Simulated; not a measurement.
**Electron–phonon scattering in YOs2 (P6_3/mmc)**

The plan: relax YOs2 (P6_3/mmc), check its phonons, and, if the lattice is stable, compute its Eliashberg function and ρ(T).

Method: DFT PBEsol, scalar-relativistic, plane waves, PAW; PAW set soft_1.

**What experiment says.**

For YOs2 (arc-melted polycrystal), “Superconductivity in a breathing kagome metals ROs2 (R = Sc, Y, Lu)” (2023, pmc:10550963) gives, by low-temperature heat capacity in field: Sommerfeld coefficient γ (electronic specific heat coefficient per formula unit) 11.1 ± 0.1 mJ/(mol K²).

This is a report of a sequence of runs, with most program output left out.

### Step 1. Set-up

The structure is hexagonal, space group P6_3/mmc (No. 194). Conventional cell: a = 5.278 Å, b = 5.278 Å, c = 8.931 Å, α = 90.00°, β = 90.00°, γ = 120.00°. Y has 12 Os at 3.10 to 3.18 Å and 4 Y at 3.26 to 3.29 Å nearest. Nearest to Os lie 6 Os at 2.57 to 2.73 Å and 6 Y at 3.11 to 3.18 Å. Nearest to Os lie 6 Os at 2.73 Å and 6 Y at 3.10 Å. Farther neighbours are not listed.

As a file:

```xyz
12
Lattice="5.2775 0.0000 0.0000 -2.6388 4.5705 0.0000 0.0000 0.0000 8.9313" Properties=species:S:1:pos:R:3 pbc="T T T"
Y     0.0000    3.0470    3.8793
Y     2.6388    1.5235    5.0520
Y     2.6388    1.5235    8.3449
Y     0.0000    3.0470    0.5863
Os    0.0000    1.5650    6.6985
Os   -1.2834    3.7880    6.6985
Os    1.3554    0.7825    2.2328
Os    2.6388    3.0054    2.2328
Os    1.2834    3.7880    6.6985
Os    0.0000    0.0000    0.0000
Os    3.9222    0.7825    2.2328
Os    0.0000    0.0000    4.4656
```

### Step 2. A first look on a coarse mesh

One cheap point first: pressure, gap and cost.

input.yaml

```yaml
crystal:
  lattice:
    - [5.2775299835, 0.0, 0.0]
    - [-2.6387649918, 4.570475035, 0.0]
    - [0.0, 0.0, 8.9312915]
  atoms:
    - { symbol: "Y", position: [0.33333333, 0.66666667, 0.43434908] }
    - { symbol: "Y", position: [0.66666667, 0.33333333, 0.56565092] }
    - { symbol: "Y", position: [0.66666667, 0.33333333, 0.93434908] }
    - { symbol: "Y", position: [0.33333333, 0.66666667, 0.06565092] }
    - { symbol: Os, position: [0.17121049, 0.34242098, 0.75] }
    - { symbol: Os, position: [0.17121049, 0.82878951, 0.75] }
    - { symbol: Os, position: [0.34242098, 0.17121049, 0.25] }
    - { symbol: Os, position: [0.82878951, 0.65757902, 0.25] }
    - { symbol: Os, position: [0.65757902, 0.82878951, 0.75] }
    - { symbol: Os, position: [0.0, 0.0, 0.0] }
    - { symbol: Os, position: [0.82878951, 0.17121049, 0.25] }
    - { symbol: Os, position: [0.0, 0.0, 0.5] }
kpoints:
  mp_grid: { grid: [6, 6, 2] }
hamiltonian:
  xc: pbesol
  pseudopotentials: { kind: paw, paw: { folder: soft_1 }, xc_functional: pbe }
scf:
  occupations: { method: gaussian, width: 0.1 }
output:
  forces: true
  stress: true
  eigenvalues: true
```

Command:

```sh
dft run input.yaml --threads 8 --pin off --max-ram 20480MiB --backend cpu --events-out ev --progress --plain --runs-dir out
```

The job ended after 2.1 s (8 threads of Arm Neoverse V2, shared host; peak memory 1.2 GiB; 14 s of CPU time).

This step gave:

- pressure: -5.151 GPa
- volume per atom: 17.95 Å³/atom
- metallic on mesh: yes
- gap on the k-mesh: 0 eV

The start is at -5.2 GPa on this mesh and has no gap.

### Step 3. Relaxation

The structure is brought to rest under this functional.

input.yaml: that of step 2 with these lines changed.

```diff
@@ -19,3 +19,3 @@
 kpoints:
-  mp_grid: { grid: [6, 6, 2] }
+  mp_grid: { grid: [6, 6, 4] }
 hamiltonian:
@@ -29 +29,6 @@
   eigenvalues: true
+relax:
+  adjacent_minimum: "off"
+  f_tol: 0.005
+  max_steps: 80
+  cell: { stress_tol: 0.05 }
```

Wall time 24 s (8 threads); peak memory 1.3 GiB.

The steps of the relaxation:

```
step  energy less that of the first step (eV)  largest force component (eV/Å)  pressure (GPa)  volume (Å³)
   1                                   0.0000                          0.0607           -5.05       215.43
   2                                   0.3951                          0.1963           14.25       199.14
   3                                  -0.0817                          0.0152           -0.50       210.91
   4                                  -0.0827                          0.0050            0.03       210.43
   5                                  -0.0827                          0.0073            0.00       210.45
   6                                  -0.0827                          0.0008            0.00       210.45
  7*                                  -0.0809                          0.0009            0.00       210.45
```

Relaxation steps marked * repeat the geometry before them on a plane-wave basis chosen anew for their cell, so energy and pressure can jump there. Relaxation step 2 was tried and not accepted.

The run keeps the 24 symmetry operations that it works with, so distortions that break them were not tested.

```
conventional cell, symmetrised  before  after  change
                         a (Å)   5.278  5.242  -0.7 %
                         b (Å)   5.278  5.242  -0.7 %
                         c (Å)   8.931  8.844  -1.0 %
              volume (Å³/atom)   17.95  17.54  -2.3 %
```

The relaxed structure:

```xyz
12
Lattice="5.2418 0.0000 0.0000 -2.6209 4.5396 0.0000 0.0000 0.0000 8.8441" Properties=species:S:1:pos:R:3 pbc="T T T"
Y     0.0000    3.0264    3.8445
Y     2.6209    1.5132    4.9996
Y     2.6209    1.5132    8.2666
Y     0.0000    3.0264    0.5775
Os    0.0000    1.5522    6.6331
Os   -1.2766    3.7634    6.6331
Os    1.3443    0.7761    2.2110
Os    2.6209    2.9873    2.2110
Os    1.2766    3.7634    6.6331
Os    0.0000    0.0000    0.0000
Os    3.8975    0.7761    2.2110
Os    0.0000    0.0000    4.4220
```

Numbers from this step:

* pressure: 0.004177 GPa
* volume per atom: 17.54 Å³/atom

The largest force is now 8.6e-4 eV/Å and the largest stress component 0.0066 GPa.

### Step 4. Tight relaxation

Residual forces and stress shift phonon frequencies, so the cell is relaxed again, with tight thresholds and the mesh and smearing of this input.

input.yaml

```yaml
crystal:
  lattice:
    - [5.2418208988, 0.0, 0.0]
    - [-2.6209104494, 4.5395500604, 0.0]
    - [0.0, 0.0, 8.8440792976]
  atoms:
    - { symbol: "Y", position: [0.3333333333, 0.6666666667, 0.4346999549] }
    - { symbol: "Y", position: [0.6666666667, 0.3333333333, 0.5653000451] }
    - { symbol: "Y", position: [0.6666666667, 0.3333333333, 0.9346999549] }
    - { symbol: "Y", position: [0.3333333333, 0.6666666667, 0.0653000451] }
    - { symbol: Os, position: [0.1709687697, 0.3419375394, 0.75] }
    - { symbol: Os, position: [0.1709687697, 0.8290312303, 0.75] }
    - { symbol: Os, position: [0.3419375394, 0.1709687697, 0.25] }
    - { symbol: Os, position: [0.8290312303, 0.6580624606, 0.25] }
    - { symbol: Os, position: [0.6580624606, 0.8290312303, 0.75] }
    - { symbol: Os, position: [0.0, 0.0, 0.0] }
    - { symbol: Os, position: [0.8290312303, 0.1709687697, 0.25] }
    - { symbol: Os, position: [0.0, 0.0, 0.5] }
kpoints:
  mp_grid: { grid: [6, 6, 3] }
hamiltonian:
  xc: pbesol
  pseudopotentials: { kind: paw, paw: { folder: soft_1 }, xc_functional: pbe }
scf:
  occupations: { method: methfessel_paxton, width: 0.2 }
output:
  forces: true
  stress: true
  eigenvalues: true
relax:
  adjacent_minimum: "off"
  f_tol: 0.001
  max_steps: 60
  cell: { stress_tol: 0.01 }
```

It took 13 s on 8 threads; peak memory 1.2 GiB; 98 s of CPU time.

Relaxation path:

```
step  energy less that of the first step (eV)  largest force component (eV/Å)  pressure (GPa)  volume (Å³)
   1                                   0.0000                          0.0291            0.06       210.45
   2                                  -0.0007                          0.0169           -0.11       210.59
   3                                  -0.0008                          0.0151            0.14       210.35
   4                                  -0.0009                          0.0016           -0.01       210.49
   5                                  -0.0009                          0.0005            0.00       210.48
   6                                  -0.0009                          0.0005            0.00       210.48
```

The log counts 1 steps on a newly chosen plane-wave basis, not all of them marked here; energy and pressure can jump at such steps.

```
conventional cell, symmetrised  before  after  change
                         a (Å)   5.242  5.250  +0.1 %
                         b (Å)   5.242  5.250  +0.1 %
                         c (Å)   8.844  8.819  -0.3 %
              volume (Å³/atom)   17.54  17.54  +0.0 %
```

Numbers from this step:

```
pressure : 0.001081 GPa
```

The largest force is now 4.9e-4 eV/Å and the largest stress component 0.0013 GPa, small enough for phonons.

### Step 5. Phonons: q 2×2×1, k 4×4×2

Before any scattering is computed, the phonons show whether the structure is a minimum.

input.yaml

```yaml
crystal:
  lattice:
    - [5.2496272243, 0.0, 0.0]
    - [-2.6248136122, 4.5463105367, 0.0]
    - [0.0, 0.0, 8.8191827135]
  atoms:
    - { symbol: "Y", position: [0.3333333333, 0.6666666667, 0.4348264912] }
    - { symbol: "Y", position: [0.6666666667, 0.3333333333, 0.5651735088] }
    - { symbol: "Y", position: [0.6666666667, 0.3333333333, 0.9348264912] }
    - { symbol: "Y", position: [0.3333333333, 0.6666666667, 0.0651735088] }
    - { symbol: Os, position: [0.1712512459, 0.3425024919, 0.75] }
    - { symbol: Os, position: [0.1712512459, 0.8287487541, 0.75] }
    - { symbol: Os, position: [0.3425024919, 0.1712512459, 0.25] }
    - { symbol: Os, position: [0.8287487541, 0.6574975081, 0.25] }
    - { symbol: Os, position: [0.6574975081, 0.8287487541, 0.75] }
    - { symbol: Os, position: [0.0, 0.0, 0.0] }
    - { symbol: Os, position: [0.8287487541, 0.1712512459, 0.25] }
    - { symbol: Os, position: [0.0, 0.0, 0.5] }
kpoints:
  mp_grid: { grid: [4, 4, 2] }
hamiltonian:
  xc: pbesol
  pseudopotentials: { kind: paw, paw: { folder: soft_1 }, xc_functional: pbe }
scf:
  occupations: { method: methfessel_paxton, width: 0.2 }
output:
  eigenvalues: true
phonons:
  method: dfpt
  qmesh: [2, 2, 1]
  temperatures: { t_max: 1000, t_step: 50 }
  qpath:
    path:
      - [[0.0, 0.0, 0.0], [0.5, 0.0, 0.0], [0.33333333, 0.33333333, 0.0], [0.0, 0.0, 0.0], [0.0, 0.0, 0.5], [0.5, 0.0, 0.5], [0.33333333, 0.33333333, 0.5], [0.0, 0.0, 0.5]]
      - [[0.5, 0.0, 0.5], [0.5, 0.0, 0.0]]
      - [[0.33333333, 0.33333333, 0.5], [0.33333333, 0.33333333, 0.0]]
    npoints: 10
```

Wall time 2.5 min (8 threads); peak memory 5.4 GiB; 18 min of CPU time.

This step gave:

```yaml
zero_point_energy: 0.3028 eV/cell
share_of_imaginary_modes_in_the_plain_interpolation_between_solved_wavevectors: 0
highest_frequency_solved_or_plainly_interpolated: 218.6 cm⁻¹
debye_temperature_second_moment: 265 K
```

Solved on the 2×2×1 mesh alone; all other wavevectors are interpolated, and an axis with one point has no dispersion of its own. The phonon branches at the labelled points (cm⁻¹):

```
    point  branch 1  branch 2  branch 3  branch 4  branch 33  branch 34  branch 35  branch 36
        Γ         0         0         0        62        204        204        216        218
  halfway        36        42        67        79        199        206        216        218
        M        63        71        75        79        199        207        211        214
  halfway        69        74        81        85        201        205        211        213
        K        78        79        79        91        202        203        211        211
  halfway        42        49        74        80        199        204        216        218
        Γ         0         0         0        62        204        204        216        218
  halfway        22        22        47        56        202        202        215        216
        A        41        41        41        41        197        197        214        214
  halfway        60        60        68        68        202        202        212        212
        L        77        77        89        89        204        204        208        208
  halfway        81        81        91        91        203        203        208        208
        H        89        89        91        91        204        204        206        206
  halfway        65        65        71        71        204        204        211        211
        A        41        41        41        41        197        197        214        214
jump to L        77        77        89        89        204        204        208        208
  halfway        68        76        77        82        202        206        209        212
        M        63        71        75        79        199        207        211        214
jump to H        89        89        91        91        204        204        206        206
  halfway        82        82        83        93        203        203        209        209
        K        78        79        79        91        202        203        211        211
```

Among the solved wavevectors the lowest mode, translations apart, is 62.1 cm⁻¹, so these are real on this k mesh.

### Step 6. Resistivity: q 2×2×1, k 4×4×2, scattering 8×8×8

A first run on coarse meshes.

input.yaml: that of step 5 with these lines changed.

```diff
@@ -37 +37,6 @@
     npoints: 10
+  electrical_resistivity:
+    mesh: [8, 8, 8]
+    temperatures: [20.0, 50.0, 80.0, 100.0, 150.0, 200.0, 273.0, 300.0, 400.0, 500.0, 600.0, 800.0]
+  superconductivity: { mesh: [8, 8, 8], eliashberg_equations: false }
+  electron_occupations: "off"
```

The job ended after 6.2 min (8 threads; peak memory 5.4 GiB; 43 min of CPU time).

Numbers from this step:

```yaml
resistivity_at_300_k: 71.92 μΩ cm, mean of the axes
coupling_constant_lambda: 0.867
density_of_states_at_the_fermi_level: 6.213 states/eV a spin and cell
log_mean_phonon_energy_omega_log: 13.11 meV
transport_coupling_constant_lambda_tr: 0.8778, 0.8778, 0.8269 (xx, yy, zz)
drude_plasma_energy: 3.405, 3.405, 4.828 eV (xx, yy, zz)
resistivity_times_mean_free_path: 15.42, 15.42, 6.817 × 10⁻¹⁶ Ω m² (xx, yy, zz)
second_moment_phonon_energy_omega: 14.49 meV
```

Resistivity, by row:

```
T (K)  ρ_xx (μΩ cm)    ρ_yy    ρ_zz  ρ by Ziman's lowest order, mean  ρ by relaxation times, mean  within 2 % of the coarser mesh
   20        0.1736  0.1736  0.1009                           0.2794                       0.1539                              no
   50         5.873   5.873    2.87                                6                        4.961                              no
   80         16.18   16.18   7.782                            14.65                        13.64                              no
  100         23.24   23.24   11.16                            20.52                         19.6                              no
  150         40.22   40.22   19.28                            34.84                        33.91                              no
  200          56.4    56.4   27.02                            48.71                        47.55                              no
  273         78.98   78.98   37.84                            68.31                         66.6                              no
  300         87.02   87.02   41.71                            75.36                         73.4                              no
  400         115.6   115.6   55.59                            100.6                        97.59                              no
  500         142.1   142.1   68.94                            124.4                        120.2                              no
  600         167.1   167.1   82.02                            147.2                        141.8                              no
  800         214.1   214.1     108                            190.2                        182.7                              no
```

By its own test the run is not converged in the mesh. λ = 0.867 and 71.9 μΩ cm at 300 K. The run's own test puts 7 % between its two finest meshes on the component of the resistivity at 300 K that moves most, so it is not converged.

### Step 7. Electron–phonon run: q 3×3×1, k 6×6×3, scattering 8×8×8

The next rung changes the q mesh, which sets the reach of the force constants and couplings; the k mesh of the density and its response; the phonon self-energy between the q points, now taken in.

input.yaml: that of step 6 with these lines changed.

```diff
@@ -19,3 +19,3 @@
 kpoints:
-  mp_grid: { grid: [4, 4, 2] }
+  mp_grid: { grid: [6, 6, 3] }
 hamiltonian:
@@ -29,3 +29,3 @@
   method: dfpt
-  qmesh: [2, 2, 1]
+  qmesh: [3, 3, 1]
   temperatures: { t_max: 1000, t_step: 50 }
@@ -40,3 +40,2 @@
     temperatures: [20.0, 50.0, 80.0, 100.0, 150.0, 200.0, 273.0, 300.0, 400.0, 500.0, 600.0, 800.0]
-  superconductivity: { mesh: [8, 8, 8], eliashberg_equations: false }
-  electron_occupations: "off"
+  superconductivity: { mesh: [8, 8, 8] }
```

Wall time 22 min (8 threads); peak memory 13 GiB; 2.7 h of CPU time.

This step gave:

- zero point energy: 0.2907 eV/cell
- highest frequency, solved or plainly interpolated: 218 cm⁻¹
- Debye temperature (second moment): 257 K
- resistivity at 300 K: 83.2 μΩ cm, mean of the axes
- coupling constant λ: 1.017
- density of states at the Fermi level: 6.237 states/eV a spin and cell
- log mean phonon energy ħω_log: 11.73 meV
- transport coupling constant λ_tr: 1.03, 1.03, 0.9627 (xx, yy, zz)
- Drude plasma energy: 3.418, 3.418, 4.839 eV (xx, yy, zz)
- resistivity times mean free path: 15.31, 15.31, 6.789 × 10⁻¹⁶ Ω m² (xx, yy, zz)
- second-moment phonon energy ħω₂: 13.38 meV

Solved on the 3×3×1 mesh alone; all other wavevectors are interpolated, and an axis with one point has no dispersion of its own. Phonon branches along the path, in cm⁻¹:

```
    point  branch 1  branch 2  branch 3  branch 4  branch 33  branch 34  branch 35  branch 36
        Γ         0         0         0        29        203        203        208        217
  halfway        34        36        46        64        199        206        209        217
        M        42        68        75        77        199        206        207        209
  halfway        49        67        72        81        199        204        206        208
        K        60        60        78        79        200        202        206        206
  halfway        37        42        51        62        199        205        208        216
        Γ         0         0         0        29        203        203        208        217
  halfway        22        22        37        37        201        201        208        215
        A        41        41        41        41        196        196        209        209
  halfway        52        52        64        64        201        201        209        209
        L        63        63        86        86        204        204        205        205
  halfway        65        65        83        83        202        202        205        205
        H        69        69        82        82        201        201        204        204
  halfway        55        55        66        66        204        204        208        208
        A        41        41        41        41        196        196        209        209
jump to L        63        63        86        86        204        204        205        205
  halfway        49        73        75        82        200        204        206        208
        M        42        68        75        77        199        206        207        209
jump to H        69        69        82        82        201        201        204        204
  halfway        64        64        80        83        200        201        205        205
        K        60        60        78        79        200        202        206        206
```

(Continued in part 2 of 2.)

[Logs are printed without paths, hosts, clocks, repeated set-up lines and the standing remarks that a program may print on its own settings, such as how far it seeks lower states.]

[Hosts, paths, dates, database ids (printed as entryN), source tags and the programs' standing remarks are cut or masked in the printed files.]
